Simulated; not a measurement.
# O_i (6-fold void) in SiO2 (P3_221), charge +1, part 3 of 4

Wanted: the geometry of O_i (6-fold void) at charge +1 in SiO2 (P3_221), and the states that it brings. We take a cell of 72 host atoms with 1 O put in.

Plane-wave PAW DFT, PBEsol, HSE06 and PBE0; relaxation and single points of a defect supercell at fixed charge in a uniform background.

So far. Step 2 (Relaxation, PBEsol): Among the atoms that came to bonding distance: O17–O73 1.37 Å (from 2.19).

## Step 4: Levels and charges at this geometry

Level of this step: plane-wave PAW DFT, HSE06; single point of a supercell at fixed charge in a uniform background; PAW set soft_1.

This run also reports how far each state near the gap is spread, and the spin density at the nuclei.

Contents of qp1_M1.hyb/input.yaml:

```yaml
crystal:
  checkpoint: "../qp1_M1.hrelax.run"
  host: checkpoint
total_charge: 1
basis:
  ecutwfc: 420
  xc_grid: 2
hamiltonian:
  xc: hse06
  pseudopotentials: { kind: paw, paw: { folder: soft_1 } }
kpoints:
  mp_grid: { grid: [1, 1, 1] }
magnetization:
  spin_polarized: true
  initial_magnetization: 1
  spin_locking: { lock_magnetization: hard }
scf:
  occupations: { method: fixed }
  max_iter: 80
output:
  forces: true
  charged_corrections:
    epsilon: [2.49, 2.49, 2.52]
    static_epsilon: [4.63, 4.63, 4.85]
    defect_position: [0.463281, 0.173531, 0.405135]
  eigenvalues: true
  eigenstates: { localisation: true }
  populations: true
  efg: {}
  write_density: true
  write_potential: true
  volumetric_format: npy
checkpoint:
  read: "../qp1_M1.hrelax.run"
  write: "../qp1_M1.hyb.run"
  compress: false
  write_wavefunctions: false
  write_every: 100000
```

Started as:

```console
$ dft run input.yaml --threads 8 --pin off --max-ram 18841MiB --backend cpu --events-out ev --progress --plain --runs-dir out
```

Numbers of over 12 decimals in the logs are rounded to 6 here.

Log:

```text
[...]
Crystal: 73 atoms, lattice volume = 923.038 Å³
Basis set: ecut = 420 eV, 18049 PW (Γ), exchange–correlation on 144×144×150 points (8 copies of the dense FFT grid, shifted against one another)
Bands: 268, of which v1, the nominal top of the filled ones, is band 195 counted from 1 (194 counted from 0)
Symmetry: 1 space group operations
[...]
k-points: 1
[...]
Stability of the state it starts from, as read at its close in the collinear treatment: not read, because the functional holds exact exchange (a hybrid, or Hartree-Fock), whose exchange loop this test does not read (fock_operator); its run was given moments
[...]
Frozen-core exchange: fock
[...]
atom  73  O  V_zz =   -34.922049   η = 0.5539   by run symmetry: allowed
[...]
F Makov-Payne    = n/a  (the rows are of the electrons' constant alone; dft place-levels tells what screens the charge)
[...]
--- Band table (eV) ---
[...]
--- Löwdin populations: 73 sites ---
  site symbol       q [e]    m [muB]
     0     Si      2.1971    -0.0000
     1     Si      2.1956    -0.0000
     2     Si      2.1896    -0.0001
[...]
6      O      6.7691     0.0027
  [... 1 atom left out ...]
     8      O      6.7823    -0.0000
[...]
16      O      6.2367     0.1736
[...]
22      O      6.7862     0.0000
[...]
36     Si      2.1954    -0.0000
  [... 2 atoms left out ...]
    39      O      6.7874     0.0045
  [... 2 atoms left out ...]
    42      O      6.7816    -0.0000
  [... 7 atoms left out ...]
    50      O      6.7703     0.0001
  [... 21 atoms left out ...]
    72      O      6.0256     0.7968
  spilling = 0.013643 (of n_electrons = 389.000000)
[key lines of the parts left out:]
Magnetization: 1.0000 μB (195.0000 up, 194.0000 down)
Free energy (F): -43151.161440 eV
Fermi energy:    1.143351 (↑ 1.142732, ↓ 1.143351) eV
```

The job ended after 1.8 min (8 threads of Arm Neoverse V2, shared host; peak memory 2.5 GiB).

The column dr2 measures how far the density is from self-consistency, as an energy; F and HF (Harris–Foulkes) agree once it is small.

States next to the filling edge at the first k-point, on the run's own zero (eigenstates.tsv). The participation number counts the atoms that a state is spread over, of 73; bands count from 0.

| spin | band | energy (eV) | occupation | participation | largest share on | share |
| --- | --- | --- | --- | --- | --- | --- |
| down | 188 | 0.973 | 1.00 | 30.2 | O58 | 0.06 |
| down | 189 | 1.024 | 1.00 | 26.6 | O69 | 0.08 |
| down | 190 | 1.057 | 1.00 | 31.2 | O59 | 0.06 |
| down | 191 | 1.117 | 1.00 | 26.9 | O60 | 0.10 |
| down | 192 | 1.129 | 1.00 | 30.3 | O36 | 0.07 |
| down | 193 | 1.143 | 1.00 | 31.0 | O24 | 0.06 |
| down | 194 | 4.621 | 0.00 | 1.8 | O73 | 0.71 |
| down | 195 | 8.823 | 0.00 | 63.4 | Si46 | 0.03 |
| down | 196 | 9.968 | 0.00 | 5.7 | O73 | 0.31 |
| down | 197 | 10.604 | 0.00 | 31.1 | Si11 | 0.08 |
| down | 198 | 10.720 | 0.00 | 24.9 | Si46 | 0.10 |
| up | 189 | 0.970 | 1.00 | 29.9 | O58 | 0.06 |
| up | 190 | 1.020 | 1.00 | 27.7 | O69 | 0.07 |
| up | 191 | 1.058 | 1.00 | 30.6 | O69 | 0.06 |
| up | 192 | 1.116 | 1.00 | 25.3 | O60 | 0.11 |
| up | 193 | 1.126 | 1.00 | 30.4 | O36 | 0.07 |
| up | 194 | 1.143 | 1.00 | 31.3 | O24 | 0.06 |
| up | 195 | 8.810 | 0.00 | 62.0 | Si46 | 0.03 |
| up | 196 | 9.553 | 0.00 | 4.4 | O73 | 0.36 |
| up | 197 | 10.599 | 0.00 | 31.0 | Si11 | 0.09 |
| up | 198 | 10.668 | 0.00 | 23.6 | Si46 | 0.11 |
| up | 199 | 11.025 | 0.00 | 38.6 | Si11 | 0.09 |

Under HSE06 at the zone centre alone, the highest filled state is spin down, spread over 31 of 73 atoms, and the lowest empty one, 3.48 eV above it, is spin down, spread over 2 of 73 atoms.

Valence electrons by atom (Löwdin), nearest atoms first, with the excess over far atoms of the same element, which can also hold differences between inequivalent host sites (the log counts sites from 0):

| atom | distance from the centre (Å) | electrons | excess |
| --- | --- | --- | --- |
| O9 | 2.10 | 6.782 | -0.002 |
| Si3 | 2.20 | 2.190 | -0.006 |
| O23 | 2.24 | 6.786 | 0.002 |
| O40 | 2.24 | 6.787 | 0.004 |
| O17 | 2.35 | 6.237 | -0.547 |
| O7 | 2.35 | 6.769 | -0.015 |
| O51 | 2.49 | 6.770 | -0.014 |
| Si37 | 2.64 | 2.195 | -0.001 |

The largest moments in the atoms' spheres: O73 0.49, O17 0.12, O69 0.02, O41 0.01, O40 0.00, O61 0.00 μB.

Isotropic hyperfine couplings from the contact spin densities (Fermi contact term with core polarisation, no dipolar part), the largest:

| atom | isotope | distance from the centre (Å) | contact spin density (e/Å³) | A (MHz) |
| --- | --- | --- | --- | --- |
| O73 | 17O | 2.66 | 0.535 | -48.1 |
| O17 | 17O | 2.35 | 0.256 | -23.0 |
| O69 | 17O | 5.17 | 0.118 | -10.6 |
| Si11 | 29Si | 2.92 | -0.0455 | 6.0 |
| Si46 | 29Si | 2.99 | -0.0283 | 3.7 |
| O40 | 17O | 2.24 | 0.0270 | -2.4 |
| Si65 | 29Si | 5.23 | -0.00778 | 1.0 |
| O5 | 17O | 3.72 | -0.0105 | 0.9 |
| O41 | 17O | 3.01 | 0.00999 | -0.9 |
| Si64 | 29Si | 5.35 | -0.00678 | 0.9 |

Spin density in the ac plane at fractional y = 0.174, through the centre, with atoms of O and Si within 0.45 Å of it.

Ten even steps from '_' (-0.14 × 1e-2 e/Å³) to '@' (1.27 × 1e-2 e/Å³), each cell a mean:
```
........................................................
........................................................
........................................................
........................................................
........................................................
........................................................
........................................................
..__................____..........______................
......::....__..________....__....________..............
..::--::....________::----..........______..............
........__..____..++@@%%==::........______..............
......__________::++##**--..............................
....______..____..::::::................................
......____........__....................................
..............::....__..................__..............
........................................................
........................................................
........................................................
........................................................
........................................................
........................................................
........................................................
........................................................
........................................................
```
Columns run along a (9.9 Å), rows up along c (10.9 Å). Atoms in or near the plane, at fractional coordinates: O at (0.14, 0.11), O at (0.20, 0.39), O at (0.11, 0.61), O at (0.21, 0.90), O at (0.64, 0.11), O at (0.71, 0.39), Si at (0.50, 0.68), O at (0.62, 0.59), O at (0.69, 0.89).

Valence density in the ac plane at fractional y = 0.174, through the centre, with atoms of O and Si within 0.45 Å of it. It is the smooth field of the valence electrons, not physical close to the nuclei.

Ten steps, logarithmic in the rise over the least value, from '_' (0.0 e/Å³) to '@' (6.5 e/Å³), each cell a mean:
```
____..::--==++++==::....________..::--++++++--::::....__
______::==**%%##++--..__________..::++####**==::..______
______::==##%%%%**--..__________..::++##%%##++::..______
______..--++****==::....__________::==++**++--::......__
..______..::--::::..::::::::..______..::--::::..::::::::
::..____________..::--====--::....________....::--====--
--::::....______..::==++++==--::::....______..::==++++==
--==++++==::..____::--====----======--..____..::--====--
==**%%@@##==::......::------==**####**==......::--------
==##@@@@%%++--....::::::::--==##@@@@%%++::::::----------
--++####**==--::::::::::....--++##%%##==--::--------::::
..::--====------::::....____..--======----------::::....
____..::--==++++--::..__________..::--==++++--::....____
____..::==**####++::..____________::==**%%##++--..______
______::==##%%##++--..____________::==##@@%%**--..______
______..--++****==::......________..--**##**++::....____
..______..::--::::..::::::::..______..------::::::::::..
::..____________..::--==++==::..________......::--====--
--::::......____..::==++**++--::::::....____..::==++++==
--====++==--..____::--==++==--====++==--..____::--==++==
--++##%%##++--....::::--------++##%%##++--....::--------
--++%%@@%%**--::::::------::--++##@@%%**--::::--------::
::==**##**++--::::------::..::--++****++--::----====--::
....----==--------::::::....__..::--==--------------::..
```
Columns run along a (9.9 Å), rows up along c (10.9 Å). Atoms in or near the plane, at fractional coordinates: O at (0.14, 0.11), O at (0.20, 0.39), O at (0.11, 0.61), O at (0.21, 0.90), O at (0.64, 0.11), O at (0.71, 0.39), Si at (0.50, 0.68), O at (0.62, 0.59), O at (0.69, 0.89).

Electrostatic potential energy in the ac plane at fractional y = 0.174, through the centre, with atoms of O and Si within 0.45 Å of it. With pseudopotentials it is smooth inside the atoms' cores, unlike the true potential.

Ten even steps from '_' (-31 eV) to '@' (10 eV), each cell a mean:
```
@@@@@@@@##++--++##%%@@@@@@@@@@@@@@%%##==--++##%%@@@@@@@@
@@@@@@@@%%==..::##@@@@@@@@@@@@@@@@@@##--..==%%@@@@@@@@@@
@@@@@@@@@@==__..**@@@@@@@@@@@@@@@@@@##::__--%%@@@@@@@@@@
@@@@@@@@@@%%**##@@@@@@@@@@@@@@@@@@@@@@##**%%@@@@@@@@@@@@
@@@@@@@@@@@@@@@@@@@@@@@@@@%%@@@@@@@@@@@@@@@@@@@@@@@@@@@@
%%%%@@@@@@@@@@@@@@@@@@%%##****##%%@@@@@@@@@@@@@@%%%%####
==##%%@@@@@@@@@@@@@@%%**::__..++##@@@@@@@@@@@@@@%%++--::
..++####@@@@@@@@@@@@##==______--##%%@@@@@@@@@@@@##--____
::==..__--%%@@@@@@%%%%**::__..--::::**@@@@@@@@@@##==..__
##--____..##%%%%%%%%%%##******==____..##%%%%@@@@%%##**++
@@%%==::==++++##%%%%%%%%%%%%@@##--..==****##%%@@@@@@@@%%
@@@@%%**--..::++##%%@@@@@@@@@@@@@@%%##==--++##%%@@@@@@@@
@@@@%%**--..::++%%@@@@@@@@@@@@@@@@%%##++--++##@@@@@@@@@@
@@@@%%%%**--..--%%@@@@@@@@@@@@@@@@@@%%==..--##@@@@@@@@@@
@@@@@@@@%%==__::##@@@@@@@@@@@@@@@@@@%%::____**@@@@@@@@@@
@@@@@@@@@@%%**##@@@@@@@@@@@@@@@@@@@@@@##==++%%@@@@@@@@@@
@@@@@@@@@@@@@@@@@@@@@@@@@@@@@@@@@@@@@@@@@@@@@@@@@@@@@@@@
%%@@@@@@@@@@@@@@@@@@@@%%%%%%%%%%@@@@@@@@@@@@@@@@@@%%%%%%
++##%%@@@@@@@@@@@@@@%%**==--==##%%@@@@@@@@@@@@@@%%##++==
..++%%%%@@@@@@@@@@@@%%++..__..++##%%@@@@@@@@@@@@%%++..__
..++--..--%%@@@@@@@@%%**::..::++--..--%%@@@@@@@@%%++..__
****..____**%%%%@@@@@@%%##**####::__..**%%%%@@@@%%##++==
%%@@##==++******%%@@@@@@@@%%@@@@##++++******%%@@@@@@%%%%
@@@@@@%%##==--==##%%@@@@@@@@@@@@@@%%##==::==##%%@@@@@@@@
```
Columns run along a (9.9 Å; values clipped at the 3rd and 97th percentile), rows up along c (10.9 Å). Atoms in or near the plane, at fractional coordinates: O at (0.14, 0.11), O at (0.20, 0.39), O at (0.11, 0.61), O at (0.21, 0.90), O at (0.64, 0.11), O at (0.71, 0.39), Si at (0.50, 0.68), O at (0.62, 0.59), O at (0.69, 0.89).

[end of part 3 of 4]

[Logs are printed without paths, hosts, clocks, repeated set-up lines and the standing remarks that a program may print on its own settings, such as how far it seeks lower states.]

[Hosts, paths, dates, database ids (printed as entryN), source tags and the programs' standing remarks are cut or masked in the printed files.]

[A defect's name tells the site on which it was built; relaxed atoms can leave that site.]

[For some hosts the program warned that the k-mesh of the response run may be too coarse for force constants and the static dielectric constant; such warnings are not shown here.]
